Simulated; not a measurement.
# The self-interstitial N_i (6-fold void) in AlN (P6_3mc) at charge +1, part 2 of 2

One charge state (+1) of a self-interstitial in AlN (P6_3mc), run in a cell of 72 host atoms with 1 N put in.

Plane-wave PAW DFT, r2SCAN; relaxation and single points of a defect supercell at fixed charge in a uniform background.

So far. Step 2 (Relaxing the atoms, r2SCAN): Among the atoms that came to bonding distance: N71–N73 1.28 Å (from 1.82).

**3. Single point**

Level of this step: plane-wave PAW DFT, r2SCAN; single point of a charged defect supercell on the structure relaxed with r2SCAN; PAW set soft_1.

The relaxed structure is kept and the sampling changed to a 2×2×2 shifted mesh. This run also reports how far each state near the gap is spread.

The sampling is now a 2×2×2 shifted mesh.

qp1.point/input.yaml

```yaml
crystal:
  checkpoint: "../qp1.relax.run"
  host: checkpoint
total_charge: 1
basis:
  ecutwfc: 500
  xc_grid: 2
hamiltonian:
  xc: r2scan
  pseudopotentials: { kind: paw, paw: { folder: soft_1 } }
kpoints:
  mp_grid: { grid: [2, 2, 2], shift: [0.5, 0.5, 0.5] }
scf:
  occupations: { method: fermi_dirac, width: 0.01 }
  max_iter: 80
output:
  forces: true
  eigenvalues: true
  charged_corrections:
    epsilon: [4.49, 4.49, 4.72]
    static_epsilon: [8.15, 8.15, 9.65]
    defect_position: [0.768304, 0.717485, 0.095]
  eigenstates: { localisation: true }
  populations: true
checkpoint:
  read: "../qp1.relax.run"
  write: "../qp1.point.run"
  compress: false
  write_wavefunctions: false
  write_every: 100000
```

The run is started by

```console
> dft run input.yaml --threads 4 --pin off --max-ram 15073MiB --backend cpu --events-out ev --progress --plain --runs-dir out
```

Numbers of over 12 decimals in the logs are rounded to 6 here.

Log:

```text
[...]
crystal.checkpoint: the structure is that of <dir>, a `relax` run, at its step 22: its result, under r2scan at a charge of 1 e; 73 atoms read, 0 with a starting moment; crystal.structure_sha256 for this input is
[...]
Crystal: 73 atoms, lattice volume = 748.907 Å³
Basis set: ecut = 500 eV, 18913 PW (Γ), exchange–correlation on 144×144×150 points (8 copies of the dense FFT grid, shifted against one another)
Bands: 219, of which v1, the nominal top of the filled ones, is band 146 counted from 1 (145 counted from 0)
Symmetry: 1 space group operations
[...]
k-points: 4 of 8 (time reversal used)
[...]
Stability of the state it starts from, as read at its close in the unpolarized treatment: not read negative (Ritz values of 1 − χ₀K, real part plus size of imaginary part, from 1.0 to 2.1, by its mixing steps under no symmetry)
[...]
SCF iter   7: F=-33813.409715 eV  HF=-33813.409715 eV  |F-HF|=3.75e-8  |Δ(HF+E_count)|=   2.86e-7  Δρ=4.56e-6  dr2=9.57e-8  dr2_τ=1.22e-8  ethr=3.42e-11  ⟨swp⟩=11.0  Hψ=4536  notcnv=0
SCF 1 converged in 7 iterations: F = -33813.409715 eV  dr2 = 9.57e-8
[...]
SCF converged after 7 iterations
Free energy (F): -33813.409715 eV
[...]
Internal energy: -33813.409675 eV  (E = F + TS)
E sigma→0 (E₀):  -33813.409695 eV
Entropy (-TS):   -0.000040 eV (-0.001 meV/atom)
Fermi energy:    8.419296 eV
[...]
--- Forces (eV/Å), atoms counted from 1 ---
  atom   1  Al     0.03400582    -0.00801749    -0.01745581
  atom   2  Al    -0.02367451     0.01478008    -0.01935275
  [... 33 atoms left out ...]
  atom  36  N     -0.03520543     0.02165362     0.01420008
  [... 1 atom left out ...]
  atom  38  Al    -0.01422377     0.00058600    -0.01857352
  [... 8 atoms left out ...]
  atom  47  N      0.02652665    -0.00846834     0.01826719
  [... 12 atoms left out ...]
  atom  60  N     -0.03341085     0.02735060     0.03100387
  [... 1 atom left out ...]
  atom  62  Al    -0.00765718     0.00615477     0.00992242
  [... 2 atoms left out ...]
  atom  65  Al     0.03046693    -0.02129315    -0.01141963
  [... 2 atoms left out ...]
  atom  68  N     -0.04381940     0.02777224     0.02979547
  [... 1 atom left out ...]
  atom  70  Al    -0.04028607     0.02778190    -0.04846517
  atom  71  N     -0.02619799     0.09695999     0.08358068
  [... 1 atom left out ...]
  atom  73  N      0.06408985    -0.13697018    -0.07696569
  max |Σ_I F_I| component: 2.42e-2 eV/Å
[...]
F Makov-Payne    = n/a  (the rows are of the electrons' constant alone; dft place-levels tells what screens the charge)
[...]
--- Band table (eV) ---
[...]
[... further k-points left out ...]
--- Löwdin populations: 73 sites ---
  site symbol       q [e]
     0     Al      1.8587
     1     Al      1.8501
  [... 33 atoms left out ...]
    35      N      6.0594
  [... 1 atom left out ...]
    37     Al      1.8362
  [... 8 atoms left out ...]
    46      N      6.0381
  [... 12 atoms left out ...]
    59      N      6.0315
  [... 1 atom left out ...]
    61     Al      1.8289
  [... 2 atoms left out ...]
    64     Al      1.8501
  [... 2 atoms left out ...]
    67      N      6.0767
  [... 1 atom left out ...]
    69     Al      1.8409
    70      N      5.3832
  [... 1 atom left out ...]
    72      N      5.3731
  spilling = 0.008390 (of n_electrons = 292.000000)
```

Run time: 84 s. Hardware: 4 threads of Arm Neoverse V1, shared host; peak memory 4 GiB.

Under r2SCAN at a 2×2×2 shifted mesh the largest force component on this structure is 0.14 eV/Å, so it isn't at rest in these settings.

From eigenstates.tsv, first k-point; energies on the run's zero. The participation number counts the atoms that a state is spread over, of 73; bands count from 0.

```tsv
spin	band	energy (eV)	occupation	participation	largest share on	share
both	140	6.448	2.00	38.9	N19	0.05
both	141	6.589	2.00	40.6	N67	0.05
both	142	6.625	2.00	38.3	N11	0.05
both	143	6.678	2.00	36.2	N48	0.05
both	144	6.781	2.00	41.7	N32	0.04
both	145	8.334	2.00	4.2	N71	0.36
both	146	8.517	0.00	4.1	N73	0.35
both	147	12.707	0.00	38.7	Al22	0.06
both	148	12.945	0.00	52.6	Al70	0.05
both	149	13.087	0.00	64.3	Al49	0.03
both	150	13.161	0.00	52.2	Al62	0.06
```

Under r2SCAN at the first k-point of a 2×2×2 shifted mesh, the highest filled state is spread over 4 of 73 atoms, and the lowest empty one, 0.18 eV above it, is spread over 4 of 73 atoms.

Löwdin populations of the atoms near the centre, and their excess over far atoms of the same element, which can also hold differences between inequivalent host sites (the log counts sites from 0):

```tsv
atom	distance from the centre (Å)	electrons	excess
N73	1.23	5.373	-0.692
Al65	1.82	1.850	-0.002
N60	1.85	6.032	-0.033
Al70	1.89	1.841	-0.011
Al62	1.94	1.829	-0.023
N68	1.97	6.077	0.012
N71	2.41	5.383	-0.682
N47	2.77	6.038	-0.027
```

**4. What came out**

| Property | Result |
| --- | --- |
| charge | +1 |
| total moment | none, the run has no spin polarisation |
| energy over the lowest state of this charge, uncorrected | 0.89 eV |
| energy gained in the first finished relaxation of this state as set up | 6.16 eV, from the start as set up |
| largest displacement from the places given at the start | 1.23 Å |
| neighbours of N73 | N 1.28, Al 1.86, Al 1.86, Al 2.55, N 2.68, Al 2.69, N 2.71, Al 2.73 Å |
| correction by place-levels, image charge and alignment (r2SCAN) | 0.38 eV |
| highest filled state at the first k-point | spread over 4 of 73 atoms |
| lowest empty state at the first k-point | 0.18 eV above it, spread over 4 of 73 atoms |

At charge +1 the cell relaxes by 6.16 eV from its start (a figure that depends in part on that start) in its first finished relaxation; after the last one (r2SCAN) atoms stand up to 1.23 Å from the places given at the start; at the first k-point the highest filled state is spread over 4 of 73 atoms and the lowest empty one lies 0.18 eV above it. place-levels (r2SCAN) holds charge +1 at 2 μB (lowest) and 0 μB (0.88 eV over the lowest), and puts (+1/0) at 1.60 eV above the valence top, with a gap of 4.88 eV. Another run of this charge, with another spin or start, lies 0.89 eV lower under r2SCAN at a 2×2×2 shifted mesh, so this is not the ground state. The energy fell by 6.156 eV from the randomly displaced start; against the sites as typed, N73 ends farthest off, by 1.23 Å, once the mean shift is taken out. N73 ends 1.23 Å from where it was put, so the defect's name tells the start alone. Limits: r2SCAN makes the gap too small and tends to spread out bound carriers; force components of up to 0.14 eV/Å remain in a run at the final settings.

[Logs are printed without paths, hosts, clocks, repeated set-up lines and the standing remarks that a program may print on its own settings, such as how far it seeks lower states.]

[Hosts, paths, dates, database ids (printed as entryN), source tags and the programs' standing remarks are cut or masked in the printed files.]

[A defect's name tells the site on which it was built; relaxed atoms can leave that site.]

[For some hosts the program warned that the k-mesh of the response run may be too coarse for force constants and the static dielectric constant; such warnings are not shown here.]
